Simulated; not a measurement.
# The complex V_Mg-V_H in MgH2 (P4_2/mnm) at charge +1, part 2 of 2

How does the lattice of MgH2 (P4_2/mnm) respond to V_Mg-V_H at charge +1, and which states lie at the filling edge? The model is a cell of 72 host atoms with 1 Mg and 1 H taken out.

Plane-wave PAW DFT, PBEsol; relaxation and single points of a defect supercell at fixed charge in a uniform background.

So far: The starting structure; Geometry, PBEsol.

## (2) Geometry, PBEsol (continued)

Level of this step: plane-wave PAW DFT, PBEsol; relaxation of all atoms of a defect supercell at fixed charge in a uniform background.

Step by step (22 of 36):

```
step  energy less that of the first step (eV)  largest force component (eV/Å)
   1                                   0.0000                          1.3672
   3                                  -0.7266                          0.1711
   4                                  -0.8243                          0.2230
   6                                  -1.1316                          0.4035
   8                                  -1.8085                          0.5467
   9                                  -2.1477                          0.5147
  11                                  -2.2785                          0.2137
  13                                  -2.3129                          0.1016
  14                                  -2.3128                          0.1515
  16                                  -2.3128                          0.1516
  18                                  -2.3276                          0.0793
  19                                  -2.3311                          0.1143
  21                                  -2.3429                          0.2041
  23                                  -2.3625                          0.0928
  24                                  -2.3518                          0.2977
  26                                  -2.3756                          0.0928
  28                                  -2.3875                          0.9389
  29                                  -2.4218                          0.1890
  31                                  -2.4366                          0.2622
  33                                  -2.4467                          0.0405
  34                                  -2.4471                          0.0240
  36                                  -2.4475                          0.0081
```

Relaxation steps 10, 14, 16, 24, 35 were tried and not accepted.

The atoms that moved most (Å, from the sites as typed, ahead of the random displacement, the mean shift of all atoms taken out):

```
atom      dx      dy      dz  length
 H54  -1.506   1.770  -0.421   2.362
 H48  -0.704  -0.322   0.645   1.008
 H15   0.923  -0.003  -0.298   0.970
 H34  -0.402  -0.430  -0.471   0.754
Mg56   0.222  -0.159   0.065   0.281
Mg31  -0.153   0.145  -0.014   0.211
Mg67   0.121   0.028   0.118   0.171
Mg61   0.113   0.068  -0.089   0.159
```

The largest force component ends at 0.0081 eV/Å, within the tolerance of 0.02 eV/Å. The energy fell by 2.45 eV, counted from the randomly displaced start.

The atoms nearest to the centre after the run:

```
atom  distance (Å)
 H54         1.712
 H48         2.131
 H28         2.158
 H34         2.226
 H15         2.356
Mg67         2.819
Mg61         2.823
Mg62         3.099
 H65         3.147
 H33         3.156
 H70         3.156
```

Among the atoms that came to bonding distance: H34–H54 0.79 Å (from 2.48); H15–H48 0.85 Å (from 2.74).

## (3) Single point

The relaxed structure is kept and the sampling changed to a 2×2×2 shifted mesh. This run also reports how far each state near the gap is spread, and the spin density at the nuclei.

The sampling is now a 2×2×2 shifted mesh.

The input, qp1_M2.point/input.yaml:

```yaml
crystal:
  checkpoint: "../qp1_M2.relax.run"
  host: checkpoint
total_charge: 1
basis:
  ecutwfc: 420
  xc_grid: 2
hamiltonian:
  xc: pbesol
kpoints:
  mp_grid: { grid: [2, 2, 2], shift: [0.5, 0.5, 0.5] }
magnetization:
  spin_polarized: true
  initial_magnetization: 2
  spin_locking: { lock_magnetization: hard }
scf:
  occupations: { method: fermi_dirac, width: 0.01 }
  max_iter: 60
output:
  forces: true
  eigenvalues: true
  charged_corrections:
    epsilon: [4.16, 4.16, 4.21]
    static_epsilon: [11.89, 11.89, 8.5]
    defect_position: [0.576114, 0.576114, 0.666667]
  eigenstates: { localisation: true }
  populations: true
  efg: {}
checkpoint:
  read: "../qp1_M2.relax.run"
  write: "../qp1_M2.point.run"
  compress: false
  write_wavefunctions: false
  write_every: 100000
```

The run is started by

```bash
> dft run input.yaml --threads 4 --pin off --max-ram 7536MiB --backend cpu --events-out ev --progress --plain --runs-dir out
```

Numbers of over 12 decimals in the logs are rounded to 6 here.

The program printed:

```text
[...]
crystal.checkpoint: the structure is that of <dir>, a `relax` run, at its step 36: its result, under pbesol at a charge of 1 e; 70 atoms read, 0 with a starting moment; crystal.structure_sha256 for this input is
[...]
Crystal: 70 atoms, lattice volume = 723.489 Å³
Basis set: ecut = 420 eV, 14111 PW (Γ), exchange–correlation on 120×120×128 points (8 copies of the dense FFT grid, shifted against one another)
Bands: 209, of which v1, the nominal top of the filled ones, is band 138 counted from 1 (137 counted from 0)
Symmetry: 1 space group operations
[...]
k-points: 4 of 8 (time reversal used)
[...]
Stability of the state it starts from, as read at its close in the collinear treatment: not read negative (Ritz values of 1 − χ₀K, real part plus size of imaginary part, from 1.0 to 1.2, by its mixing steps under no symmetry); [...]
Starting moments: Σ|m| = 2 μB on 70 of 70 sites; this step starts from the density that it was given
[...]
iter 1 solved again at ethr=3.14e-7 eV; its pass at ethr=3.10e-3 eV (dr2=8.66e-4 eV) is discarded
[...]
SCF iter   6: F=-44724.597051 eV  HF=-44724.597051 eV  |F-HF|=1.43e-9  |Δ(HF+E_count)|=   1.55e-8  Δρ=2.41e-7 (↑2.37e-7 ↓2.41e-7)  dr2=1.80e-9  dr2_m=1.07e-10  M=2.000 μB ∫|m|=2.039 μB  ethr=6.64e-12  ⟨swp⟩=3.1  Hψ=3471  notcnv=0
SCF 1 converged in 6 iterations: F = -44724.597051 eV  dr2 = 1.80e-9
[...]
SCF converged after 6 iterations
[...]
Magnetization: 2.0000 μB (139.0000 up, 137.0000 down)
Absolute magnetization: 2.0382 μB (∫|ρ↑−ρ↓|, with the PAW one-centre terms)
[...]
Per-site moments (μB) at R_I (Å): [(0.00195316, 0.794164), (0.00172082, 0.788510), (0.013141, 0.792719), [... 67 left out ...]
Free energy (F): -44724.597051 eV
[...]
Internal energy: -44724.597051 eV  (E = F + TS)
E sigma→0 (E₀):  -44724.597051 eV
Fermi energy:    4.471096 (↑ 4.709802, ↓ 3.251679) eV
[...]
--- Forces (eV/Å), atoms counted from 1 ---
  atom   1  Mg     0.00153859    -0.00731621    -0.00095565
  atom   2  Mg     0.00114114     0.00176415    -0.01004937
  [... 12 atoms left out ...]
  atom  15  H     -0.01809557    -0.00853087    -0.00927897
  [... 12 atoms left out ...]
  atom  28  H      0.00758317     0.00104112     0.00411514
  [... 4 atoms left out ...]
  atom  33  H     -0.00325512    -0.00002095    -0.00115254
  atom  34  H      0.01201358     0.00114205    -0.00289009
  [... 13 atoms left out ...]
  atom  48  H     -0.00005471     0.00845644     0.00611689
  [... 5 atoms left out ...]
  atom  54  H     -0.00393657    -0.00066510    -0.00539289
  [... 6 atoms left out ...]
  atom  61  Mg    -0.01202250    -0.00596253    -0.00699127
  atom  62  Mg     0.00697435    -0.00376245     0.00869985
  [... 2 atoms left out ...]
  atom  65  H      0.00012228     0.01224372    -0.00882862
  [... 1 atom left out ...]
  atom  67  Mg     0.00872223     0.01437639    -0.00670324
  [... 3 atoms left out ...]
  max |Σ_I F_I| component: 1.24e-5 eV/Å
--- PAW observables at the nuclei: V_zz in 10²¹ V/m², potentials from the cell's mean, atoms counted from 1 ---
  [... 28 lines on atoms farther from the defect left out ...]
  atom  15  H  V_zz =    +1.757571   η = 0.1011   by run symmetry: allowed
            electrostatic potential = -36.276654 V   contact ρ = 2.713729 e/Å³   contact ρ_s (e/Å³): all electrons +0.070232, valence +0.070215
  [... 24 lines on atoms farther from the defect left out ...]
  atom  28  H  V_zz =    +0.724133   η = 0.3601   by run symmetry: allowed
[...]
atom  33  H  V_zz =    -0.552409   η = 0.6414   by run symmetry: allowed
[...]
atom  34  H  V_zz =    +2.423665   η = 0.0776   by run symmetry: allowed
[...]
atom  48  H  V_zz =    +1.819340   η = 0.0692   by run symmetry: allowed
[...]
atom  54  H  V_zz =    +2.454821   η = 0.0434   by run symmetry: allowed
[...]
atom  61  Mg V_zz =    +1.758400   η = 0.0286   by run symmetry: allowed
[...]
atom  62  Mg V_zz =    +1.781512   η = 0.8088   by run symmetry: allowed
[...]
atom  65  H  V_zz =    -0.548844   η = 0.6762   by run symmetry: allowed
[...]
atom  67  Mg V_zz =    +1.623352   η = 0.0874   by run symmetry: allowed
[...]
F Makov-Payne    = n/a  (the rows are of the electrons' constant alone; dft place-levels tells what screens the charge)
[...]
--- Band table (eV; the first three rows and the last of 8) ---
[...]
[... further k-points left out ...]
--- Löwdin populations: 70 sites ---
  site symbol       q [e]    m [muB]
     0     Mg      8.5649     0.0080
     1     Mg      8.5568     0.0078
  [... 12 atoms left out ...]
    14      H      1.1341     0.1375
  [... 12 atoms left out ...]
    27      H      1.6326     0.0038
  [... 4 atoms left out ...]
    32      H      1.6696    -0.0002
    33      H      1.0193     0.0407
  [... 13 atoms left out ...]
    47      H      1.1415     0.1639
  [... 5 atoms left out ...]
    53      H      1.0341     0.0298
  [... 6 atoms left out ...]
    60     Mg      8.5907     0.0251
    61     Mg      8.6118     0.0506
  [... 2 atoms left out ...]
    64      H      1.6661     0.0075
  [... 1 atom left out ...]
    66     Mg      8.6012     0.0359
  [... 3 atoms left out ...]
  spilling = 0.008934 (of n_electrons = 276.000000)
```

Elapsed: 89 s, on 4 threads of Arm Neoverse V1, shared host; peak memory 3.1 GiB; 5.4 min of CPU time.

The column dr2 measures how far the density is from self-consistency, as an energy; F and HF (Harris–Foulkes) agree once it is small.

Under PBEsol at a 2×2×2 shifted mesh the largest force component on this structure is 0.02 eV/Å.

States next to the filling edge at the first k-point, on the run's own zero (eigenstates.tsv). The participation number counts the atoms that a state is spread over, of 70; bands count from 0.

```
spin  band  energy (eV)  occupation  participation  largest share on  share
down   131        1.276        1.00           41.4               H29   0.05
down   132        1.327        1.00           28.6               H59   0.09
down   133        1.413        1.00           35.7               H22   0.06
down   134        1.449        1.00           32.4               H42   0.09
down   135        1.469        1.00           29.4                H4   0.07
down   136        1.782        1.00           15.9               H28   0.20
down   137        4.723        0.00           25.0               H48   0.11
down   138        5.138        0.00           24.7              Mg56   0.11
down   139        5.586        0.00           59.2              Mg61   0.05
down   140        5.681        0.00           40.9              Mg56   0.07
down   141        6.188        0.00           59.9              Mg13   0.03
  up   133        1.391        1.00           34.0               H17   0.07
  up   134        1.428        1.00           31.3               H42   0.10
  up   135        1.450        1.00           29.4                H4   0.08
  up   136        1.761        1.00           15.8               H28   0.20
  up   137        3.998        1.00           18.7               H48   0.14
  up   138        4.202        1.00           15.5              Mg56   0.17
  up   139        5.198        0.00           27.3              Mg67   0.10
  up   140        5.509        0.00           66.0              Mg61   0.03
  up   141        5.851        0.00           41.5               H48   0.05
  up   142        6.128        0.00           50.5              Mg56   0.04
  up   143        6.263        0.00           43.3               H58   0.05
```

Under PBEsol at the first k-point of a 2×2×2 shifted mesh, the highest filled state is spin up, spread over 16 of 70 atoms, and the lowest empty one, 0.52 eV above it, is spin down, spread over 25 of 70 atoms.

Valence electrons by atom (Löwdin), nearest atoms first, with the excess over far atoms of the same element, which can also hold differences between inequivalent host sites (the log counts sites from 0):

```
atom  distance from the centre (Å)  electrons  excess
 H54                          1.71      1.034  -0.636
 H48                          2.13      1.141  -0.528
 H28                          2.16      1.633  -0.037
 H34                          2.23      1.019  -0.650
 H15                          2.36      1.134  -0.536
Mg67                          2.82      8.601   0.036
Mg61                          2.82      8.591   0.026
Mg62                          3.10      8.612   0.047
```

The atoms' spheres hold 0.28 of the 2 μB, none over 0.03 μB.

Isotropic hyperfine couplings from the contact spin densities (Fermi contact term with core polarisation, no dipolar part), the largest:

```
atom  isotope  distance from the centre (Å)  contact spin density (e/Å³)  A (MHz)
 H48       1H                          2.13                        0.154     51.0
Mg56     25Mg                          3.22                         1.92    -38.9
Mg49     25Mg                          3.62                         1.21    -24.5
 H15       1H                          2.36                       0.0702     23.3
 H34       1H                          2.23                       0.0558     18.5
 H59       1H                          3.18                       0.0541     17.9
Mg43     25Mg                          3.73                        0.684    -13.9
  H3       1H                          4.10                       0.0322     10.7
 Mg7     25Mg                          4.39                        0.511    -10.4
Mg13     25Mg                          4.43                        0.468     -9.5
```

From the caveats of place-levels on the PBEsol run of this state at a 2×2×2 shifted mesh, each cut to its opening words:

- charge +1 (2 μB): it parts from the run at its places by a charge that spreads by about 1.9 Å along one vector (1.6 Å or more is wide), by the spins about the atoms, where the [...]
- charge +1 (2 μB): its displacements don't fall off away from the defect: farther atoms stand 0.067 Å off the host's places

## (4) Outcome

```
charge                                                                 : +1
total moment                                                           : 2.00 μB, locked in the input
energy over the lowest state of this charge, uncorrected               : 1.92 eV
energy gained in the first finished relaxation of this state as set up : 2.45 eV, from the randomly displaced start
largest displacement from the ideal sites                              : 2.36 Å
atoms nearest to the centre                                            : H 1.71, H 2.13, H 2.16, H 2.23, H 2.36, Mg 2.82, Mg 2.82 Å
correction by place-levels, image charge and alignment (PBEsol)        : -0.13 eV
highest filled state at the first k-point                              : spin up, spread over 16 of 70 atoms
lowest empty state at the first k-point                                : 0.52 eV above it, spin down, spread over 25 of 70 atoms
largest contact hyperfine coupling                                     : 51 MHz (1H, H48)
```

What this shows: At charge +1 the cell relaxes by 2.45 eV from its start (a figure that depends in part on that start) in its first finished relaxation; after the last one (PBEsol) atoms stand up to 2.36 Å from the ideal sites; at the first k-point the highest filled state is spread over 16 of 70 atoms and the lowest empty one lies 0.52 eV above it. place-levels (PBEsol) holds charge +1 at 0 μB (lowest) and 2 μB (1.97 eV over the lowest), and puts (+1/0) at 2.85 eV (no change of the lowest state) above the valence top, with a gap of 3.47 eV. Another run of this charge, with another spin or start, lies 1.92 eV lower under PBEsol at a 2×2×2 shifted mesh, so this is not the ground state. The energy fell by 2.447 eV from the randomly displaced start; against the sites as typed, H54 ends farthest off, by 2.36 Å, once the mean shift is taken out. Keep in mind: the images are only 9.0 Å apart; PBEsol makes the gap too small and tends to spread out bound carriers.

[Logs are printed without paths, hosts, clocks, repeated set-up lines and the standing remarks that a program may print on its own settings, such as how far it seeks lower states.]

[Hosts, paths, dates, database ids (printed as entryN), source tags and the programs' standing remarks are cut or masked in the printed files.]

[A defect's name tells the site on which it was built; relaxed atoms can leave that site.]

[For some hosts the program warned that the k-mesh of the response run may be too coarse for force constants and the static dielectric constant; such warnings are not shown here.]
